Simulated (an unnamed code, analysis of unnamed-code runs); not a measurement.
# KAuF4 (I4/mcm): the host for defect calculations, part 2 of 3

Aim: the runs on the perfect crystal KAuF4 (I4/mcm) that a defect calculation needs first.

unnamed code; plane-wave PAW DFT, PBEsol; relaxation of the host's cell and atoms (the session's first sound run).

So far. Step 3 (Dielectric tensors of the host): The principal values of the electronic dielectric tensor are 2.29, 2.29 and 2.43. The principal values of the static dielectric tensor are 4.58, 4.58 and 4.68. The relaxed cell has a = 6.051, c = 11.333 Å (conventional setting).

## (4) Primitive cell on a dense mesh

A dense mesh gives the host's converged energy, against which the supercell's sampling is tested.

This step: plane-wave PAW DFT, PBEsol; single point of the host's primitive cell on a dense mesh (unnamed code).

Input file dense/input.yaml:

```yaml
crystal:
  lattice:
    - [-3.0252500916, 3.0252500916, 5.6667284181]
    - [3.0252500916, -3.0252500916, 5.6667284181]
    - [3.0252500916, 3.0252500916, -5.6667284181]
  atoms:
    - { symbol: K, position: [0.75, 0.75, 0.0] }
    - { symbol: K, position: [0.25, 0.25, 0.0] }
    - { symbol: Au, position: [0.0, 0.5, 0.5] }
    - { symbol: Au, position: [0.5, 0.0, 0.5] }
    - { symbol: F, position: [0.9586833815, 0.4586833815, 0.1784695135] }
    - { symbol: F, position: [0.719786132, 0.219786132, 0.1784695135] }
    - { symbol: F, position: [0.0413166185, 0.5413166185, 0.8215304865] }
    - { symbol: F, position: [0.5413166185, 0.719786132, 0.5] }
    - { symbol: F, position: [0.280213868, 0.780213868, 0.8215304865] }
    - { symbol: F, position: [0.780213868, 0.9586833815, 0.5] }
    - { symbol: F, position: [0.4586833815, 0.280213868, 0.5] }
    - { symbol: F, position: [0.219786132, 0.0413166185, 0.5] }
basis:
  ecutwfc: 420
  xc_grid: 2
hamiltonian:
  xc: pbesol
kpoints:
  mp_grid: { grid: [7, 7, 7] }
scf:
  occupations: { method: fermi_dirac, width: 0.01 }
  max_iter: 80
```

The run is started by

```bash
$ dft run input.yaml --threads 4 --pin off --max-ram 7536MiB --backend cpu --events-out ev --progress --plain --runs-dir out
```

Numbers of over 12 decimals in the logs are rounded to 6 here.

What it wrote:

```text
[...]
Crystal: 12 atoms, lattice volume = 207.451 Å³
Basis set: ecut = 420 eV, 4051 PW (Γ), exchange–correlation on 96×96×96 points (8 copies of the dense FFT grid, shifted against one another)
Bands: 68, of which v1, the nominal top of the filled ones, is band 56 counted from 1 (55 counted from 0)
Symmetry: 16 space group operations
[...]
k-points: 40 of 343
[...]
SCF iter   1: F=—  HF=-35448.868384 eV  |F-HF|=—  |Δ(HF+E_count)|=         —  Δρ=1.12e-2  dr2=1.50e-1  ethr=1.77e-3  ⟨swp⟩=6.5  Hψ=10846  notcnv=0  defer=40
[...]
SCF iter   7: F=-35448.831514 eV  HF=-35448.831514 eV  |F-HF|=1.88e-8  |Δ(HF+E_count)|=   3.96e-7  Δρ=1.95e-6  dr2=8.21e-9  ethr=1.85e-10  ⟨swp⟩=2.2  Hψ=5007  notcnv=0
SCF 1 converged in 7 iterations: F = -35448.831514 eV  dr2 = 8.21e-9
[...]
SCF converged after 7 iterations
Free energy (F): -35448.831514 eV
[...]
Internal energy: -35448.831514 eV  (E = F + TS)
E sigma→0 (E₀):  -35448.831514 eV
Fermi energy:    3.839693 eV
[...]
```

The job ended after 1.6 s (4 threads of AMD EPYC 9R45, shared host; peak memory 0.89 GiB; 6.1 s of CPU time).

## (5) Self-consistent run

This step: plane-wave PAW DFT, PBEsol; single point of the defect-free supercell, a test of its k-points (unnamed code).

System of this step: KAuF4 (I4/mcm). The cell holds 48 atoms: 8 K, 8 Au and 32 F. Its edges and angles: a = 8.557 Å, b = 8.557 Å, c = 11.333 Å, α = 90.0°, β = 90.0°, γ = 90.0°.

Input file pristine.sampling/input.yaml:

```yaml
crystal:
  lattice:
    - [6.0505001831, 6.0505001831, 0.0]
    - [-6.0505001831, 6.0505001831, 0.0]
    - [0.0, 0.0, 11.3334568362]
  atoms:
    - { symbol: K, position: [0.0, 0.0, 0.75] }
    - { symbol: K, position: [0.0, 0.5, 0.25] }
    - { symbol: K, position: [0.5, 0.0, 0.25] }
    - { symbol: K, position: [0.5, 0.5, 0.75] }
    - { symbol: K, position: [0.0, 0.0, 0.25] }
    - { symbol: K, position: [0.0, 0.5, 0.75] }
    - { symbol: K, position: [0.5, 0.0, 0.75] }
    - { symbol: K, position: [0.5, 0.5, 0.25] }
    - { symbol: Au, position: [0.25, 0.25, 0.5] }
    - { symbol: Au, position: [0.25, 0.75, 0.0] }
    - { symbol: Au, position: [0.75, 0.25, 0.0] }
    - { symbol: Au, position: [0.75, 0.75, 0.5] }
    - { symbol: Au, position: [0.25, 0.25, 0.0] }
    - { symbol: Au, position: [0.25, 0.75, 0.5] }
    - { symbol: Au, position: [0.75, 0.25, 0.5] }
    - { symbol: Au, position: [0.75, 0.75, 0.0] }
    - { symbol: F, position: [0.0892347567, 0.25, 0.6194486248] }
    - { symbol: F, position: [0.0892347567, 0.75, 0.1194486248] }
    - { symbol: F, position: [0.5892347567, 0.25, 0.1194486248] }
    - { symbol: F, position: [0.5892347567, 0.75, 0.6194486248] }
    - { symbol: F, position: [0.0892347567, 0.25, 0.3805513752] }
    - { symbol: F, position: [0.0892347567, 0.75, 0.8805513752] }
    - { symbol: F, position: [0.5892347567, 0.25, 0.8805513752] }
    - { symbol: F, position: [0.5892347567, 0.75, 0.3805513752] }
    - { symbol: F, position: [0.4107652433, 0.25, 0.3805513752] }
    - { symbol: F, position: [0.4107652433, 0.75, 0.8805513752] }
    - { symbol: F, position: [0.9107652433, 0.25, 0.8805513752] }
    - { symbol: F, position: [0.9107652433, 0.75, 0.3805513752] }
    - { symbol: F, position: [0.25, 0.4107652433, 0.8805513752] }
    - { symbol: F, position: [0.25, 0.9107652433, 0.3805513752] }
    - { symbol: F, position: [0.75, 0.4107652433, 0.3805513752] }
    - { symbol: F, position: [0.75, 0.9107652433, 0.8805513752] }
    - { symbol: F, position: [0.4107652433, 0.25, 0.6194486248] }
    - { symbol: F, position: [0.4107652433, 0.75, 0.1194486248] }
    - { symbol: F, position: [0.9107652433, 0.25, 0.1194486248] }
    - { symbol: F, position: [0.9107652433, 0.75, 0.6194486248] }
    - { symbol: F, position: [0.25, 0.4107652433, 0.1194486248] }
    - { symbol: F, position: [0.25, 0.9107652433, 0.6194486248] }
    - { symbol: F, position: [0.75, 0.4107652433, 0.6194486248] }
    - { symbol: F, position: [0.75, 0.9107652433, 0.1194486248] }
    - { symbol: F, position: [0.25, 0.0892347567, 0.1194486248] }
    - { symbol: F, position: [0.25, 0.5892347567, 0.6194486248] }
    - { symbol: F, position: [0.75, 0.0892347567, 0.6194486248] }
    - { symbol: F, position: [0.75, 0.5892347567, 0.1194486248] }
    - { symbol: F, position: [0.25, 0.0892347567, 0.8805513752] }
    - { symbol: F, position: [0.25, 0.5892347567, 0.3805513752] }
    - { symbol: F, position: [0.75, 0.0892347567, 0.3805513752] }
    - { symbol: F, position: [0.75, 0.5892347567, 0.8805513752] }
basis:
  ecutwfc: 420
  xc_grid: 2
hamiltonian:
  xc: pbesol
kpoints:
  mp_grid: { grid: [1, 1, 1] }
scf:
  occupations: { method: fermi_dirac, width: 0.01 }
  max_iter: 80
```

What it wrote:

```text
[...]
Crystal: 48 atoms, lattice volume = 829.803 Å³
Basis set: ecut = 420 eV, 16165 PW (Γ), exchange–correlation on 120×120×160 points (8 copies of the dense FFT grid, shifted against one another)
Bands: 272, of which v1, the nominal top of the filled ones, is band 224 counted from 1 (223 counted from 0)
Symmetry: 64 space group operations
[...]
k-points: 1
[...]
SCF iter   1: F=—  HF=-141795.543737 eV  |F-HF|=—  |Δ(HF+E_count)|=         —  Δρ=1.12e-2  dr2=6.07e-1  ethr=1.77e-3  ⟨swp⟩=7.0  Hψ=1052  notcnv=0  defer=10
[...]
SCF iter   7: F=-141795.383731 eV  HF=-141795.383731 eV  |F-HF|=1.54e-7  |Δ(HF+E_count)|=   2.29e-6  Δρ=2.28e-6  dr2=5.02e-8  ethr=1.85e-10  ⟨swp⟩=3.0  Hψ=492  notcnv=0
SCF 1 converged in 7 iterations: F = -141795.383731 eV  dr2 = 5.02e-8
[...]
SCF converged after 7 iterations
Free energy (F): -141795.383731 eV
[...]
Internal energy: -141795.383731 eV  (E = F + TS)
E sigma→0 (E₀):  -141795.383731 eV
Fermi energy:    3.836499 eV
[...]
```

Wall time 1.1 s (4 threads); peak memory 1 GiB; 3.8 s of CPU time.

Numbers from this step:

```
energy over dense mesh : -0.001202 eV/atom
```

## (6) Defect free supercell relaxed from its symmetric sites

This cell, the one that will hold the defects, is built from the relaxed host. Its coarser k-points can move the atoms a little, so it is relaxed from the symmetric sites, as the reference for the test of stability.

This step: plane-wave PAW DFT, PBEsol; relaxation of the defect-free supercell from its symmetric sites (unnamed code).

pristine.symmetric/input.yaml, as its differences from pristine.sampling/input.yaml of step 5:

```diff
@@ -64 +64,12 @@
   max_iter: 80
+output:
+  forces: true
+relax:
+  f_tol: 0.01
+  max_steps: 60
+  escape_saddle: false
+checkpoint:
+  write: "../pristine.symmetric.run"
+  compress: false
+  write_wavefunctions: false
+  write_every: 100000
```

What it wrote:

```text
[...]
Crystal: 48 atoms, lattice volume = 829.803 Å³
Basis set: ecut = 420 eV, 16165 PW (Γ), exchange–correlation on 120×120×160 points (8 copies of the dense FFT grid, shifted against one another)
Bands: 272, of which v1, the nominal top of the filled ones, is band 224 counted from 1 (223 counted from 0)
Symmetry: 64 space group operations
[...]
k-points: 1
[...]
SCF iter   1: F=—  HF=-141795.543737 eV  |F-HF|=—  |Δ(HF+E_count)|=         —  Δρ=1.12e-2  dr2=6.07e-1  ethr=1.77e-3  ⟨swp⟩=7.0  Hψ=1052  notcnv=0  defer=10
[...]
SCF iter   6: F=-141795.383730 eV  HF=-141795.383728 eV  |F-HF|=2.00e-6  |Δ(HF+E_count)|=   1.86e-5  Δρ=1.16e-5  dr2=1.45e-6  ethr=5.58e-10  ⟨swp⟩=4.0  Hψ=908  notcnv=0
SCF 1 converged in 6 iterations: F = -141795.383730 eV  dr2 = 1.45e-6
[...]
relax step   1: F+E_penalty+E_count = -141795.38373026 eV  Δ(F+E_penalty+E_count) = +0.000e0 eV  max|allowed force component| = 5.687e-3 eV/Å  Δτ_max = 0.0000 Å  (6 SCF iters, dr2 threshold 2.50e-6 eV, accepted)
[...]
SCF iter   4: F=-141795.383731 eV  HF=-141795.383731 eV  |F-HF|=6.66e-9  |Δ(HF+E_count)|=   2.47e-7  Δρ=1.03e-6  dr2=3.84e-9  ethr=2.23e-11  ⟨swp⟩=3.0  Hψ=883  notcnv=0
SCF 2 converged in 4 iterations: F = -141795.383731 eV  dr2 = 3.84e-9
relax step   2: F+E_penalty+E_count = -141795.38373073 eV  Δ(F+E_penalty+E_count) = -4.684e-7 eV  max|allowed force component| = 5.606e-3 eV/Å  Δτ_max = 0.0000 Å  (4 SCF iters, accepted)
SCF converged after 4 iterations
Free energy (F): -141795.383731 eV
[...]
Internal energy: -141795.383731 eV  (E = F + TS)
E sigma→0 (E₀):  -141795.383731 eV
Fermi energy:    3.836498 eV
[...]
--- Forces (eV/Å), atoms counted from 1 ---
  atom   1  K      0.00000000    -0.00000000    -0.00000000
  atom   2  K      0.00000000    -0.00000000    -0.00000000
  atom   3  K      0.00000000     0.00000000    -0.00000000
  atom   4  K      0.00000000     0.00000000     0.00000000
  atom   5  K      0.00000000    -0.00000000     0.00000000
  atom   6  K      0.00000000     0.00000000    -0.00000000
  atom   7  K      0.00000000    -0.00000000    -0.00000000
  atom   8  K      0.00000000     0.00000000     0.00000000
  atom   9  Au     0.00000000     0.00000000     0.00000000
  atom  10  Au     0.00000000    -0.00000000     0.00000000
  atom  11  Au     0.00000000    -0.00000000     0.00000000
  atom  12  Au     0.00000000    -0.00000000    -0.00000000
  atom  13  Au     0.00000000    -0.00000000     0.00000000
  atom  14  Au     0.00000000    -0.00000000     0.00000000
  atom  15  Au     0.00000000    -0.00000000     0.00000000
  atom  16  Au     0.00000000    -0.00000000     0.00000000
  atom  17  F     -0.00256945    -0.00256945    -0.00560616
  atom  18  F     -0.00256945    -0.00256945    -0.00560616
  atom  19  F     -0.00256945    -0.00256945    -0.00560616
  atom  20  F     -0.00256945    -0.00256945    -0.00560616
  atom  21  F     -0.00256945    -0.00256945     0.00560616
  atom  22  F     -0.00256945    -0.00256945     0.00560616
  atom  23  F     -0.00256945    -0.00256945     0.00560616
  atom  24  F     -0.00256945    -0.00256945     0.00560616
  atom  25  F      0.00256945     0.00256945     0.00560616
  atom  26  F      0.00256945     0.00256945     0.00560616
  atom  27  F      0.00256945     0.00256945     0.00560616
  atom  28  F      0.00256945     0.00256945     0.00560616
  atom  29  F     -0.00256945     0.00256945     0.00560616
  atom  30  F     -0.00256945     0.00256945     0.00560616
  atom  31  F     -0.00256945     0.00256945     0.00560616
  atom  32  F     -0.00256945     0.00256945     0.00560616
  atom  33  F      0.00256945     0.00256945    -0.00560616
  atom  34  F      0.00256945     0.00256945    -0.00560616
  atom  35  F      0.00256945     0.00256945    -0.00560616
  atom  36  F      0.00256945     0.00256945    -0.00560616
  atom  37  F     -0.00256945     0.00256945    -0.00560616
  atom  38  F     -0.00256945     0.00256945    -0.00560616
  atom  39  F     -0.00256945     0.00256945    -0.00560616
  atom  40  F     -0.00256945     0.00256945    -0.00560616
  atom  41  F      0.00256945    -0.00256945    -0.00560616
  atom  42  F      0.00256945    -0.00256945    -0.00560616
  atom  43  F      0.00256945    -0.00256945    -0.00560616
  atom  44  F      0.00256945    -0.00256945    -0.00560616
  atom  45  F      0.00256945    -0.00256945     0.00560616
  atom  46  F      0.00256945    -0.00256945     0.00560616
  atom  47  F      0.00256945    -0.00256945     0.00560616
  atom  48  F      0.00256945    -0.00256945     0.00560616
  max |Σ_I F_I| component: 2.56e-17 eV/Å
--- Relaxed structure (2 steps of the walk, 2 accepted, 0 SCFs on fresh bases) ---
  F+E_penalty+E_count = -141795.38373073 eV   max|allowed force component| = 5.606e-3 eV/Å
  atoms:
    - { symbol: K, position: [0.0, 0.0, 0.75] }
    - { symbol: K, position: [0.0, 0.5, 0.25] }
    - { symbol: K, position: [0.5, 0.0, 0.25] }
    - { symbol: K, position: [0.5, 0.5, 0.75] }
    - { symbol: K, position: [0.0, 0.0, 0.25] }
    - { symbol: K, position: [0.0, 0.5, 0.75] }
    - { symbol: K, position: [0.5, 0.0, 0.75] }
    - { symbol: K, position: [0.5, 0.5, 0.25] }
    - { symbol: Au, position: [0.25, 0.25, 0.5] }
    - { symbol: Au, position: [0.250000, 0.75, 0.0] }
    - { symbol: Au, position: [0.75, 0.250000, 0.0] }
    - { symbol: Au, position: [0.75, 0.75, 0.5] }
    - { symbol: Au, position: [0.25, 0.25, 0.0] }
    - { symbol: Au, position: [0.250000, 0.75, 0.5] }
    - { symbol: Au, position: [0.75, 0.250000, 0.5] }
    - { symbol: Au, position: [0.75, 0.75, 0.0] }
    - { symbol: F, position: [0.089235, 0.25, 0.6194486248] }
    - { symbol: F, position: [0.089235, 0.75, 0.1194486248] }
    - { symbol: F, position: [0.5892347567, 0.25, 0.1194486248] }
    - { symbol: F, position: [0.5892347567, 0.75, 0.6194486248] }
    - { symbol: F, position: [0.089235, 0.25, 0.3805513752] }
    - { symbol: F, position: [0.089235, 0.75, 0.8805513752] }
    - { symbol: F, position: [0.5892347567, 0.25, 0.8805513752] }
    - { symbol: F, position: [0.5892347567, 0.75, 0.3805513752] }
    - { symbol: F, position: [0.410765, 0.250000, 0.3805513752] }
    - { symbol: F, position: [0.410765, 0.75, 0.8805513752] }
    - { symbol: F, position: [0.9107652433, 0.25, 0.8805513752] }
    - { symbol: F, position: [0.9107652433, 0.75, 0.3805513752] }
    - { symbol: F, position: [0.250000, 0.410765, 0.8805513752] }
    - { symbol: F, position: [0.25, 0.9107652433, 0.3805513752] }
    - { symbol: F, position: [0.75, 0.410765, 0.3805513752] }
    - { symbol: F, position: [0.75, 0.9107652433, 0.8805513752] }
    - { symbol: F, position: [0.410765, 0.250000, 0.6194486248] }
    - { symbol: F, position: [0.410765, 0.75, 0.1194486248] }
    - { symbol: F, position: [0.9107652433, 0.25, 0.1194486248] }
    - { symbol: F, position: [0.9107652433, 0.75, 0.6194486248] }
    - { symbol: F, position: [0.250000, 0.410765, 0.1194486248] }
    - { symbol: F, position: [0.25, 0.9107652433, 0.6194486248] }
    - { symbol: F, position: [0.75, 0.410765, 0.6194486248] }
    - { symbol: F, position: [0.75, 0.9107652433, 0.1194486248] }
    - { symbol: F, position: [0.25, 0.089235, 0.1194486248] }
    - { symbol: F, position: [0.25, 0.5892347567, 0.6194486248] }
    - { symbol: F, position: [0.75, 0.089235, 0.6194486248] }
    - { symbol: F, position: [0.75, 0.5892347567, 0.1194486248] }
    - { symbol: F, position: [0.25, 0.089235, 0.8805513752] }
    - { symbol: F, position: [0.25, 0.5892347567, 0.3805513752] }
    - { symbol: F, position: [0.75, 0.089235, 0.3805513752] }
    - { symbol: F, position: [0.75, 0.5892347567, 0.8805513752] }
```

The job ended after 1.9 s (4 threads; peak memory 1 GiB).

Hardly anything moved in the relaxation; the energy changed by under 0.2 meV an atom.

(Part 2 of 3 ends here.)

[Logs are printed without paths, hosts, clocks, repeated set-up lines and the standing remarks that a program may print on its own settings, such as how far it seeks lower states.]

[Hosts, paths, dates, database ids (printed as entryN), source tags and the programs' standing remarks are cut or masked in the printed files.]

[Runs of the host that timed out are not shown.]

[For some hosts the program warned that the k-mesh of the response run may be too coarse for force constants and the static dielectric constant; such warnings are not always shown.]
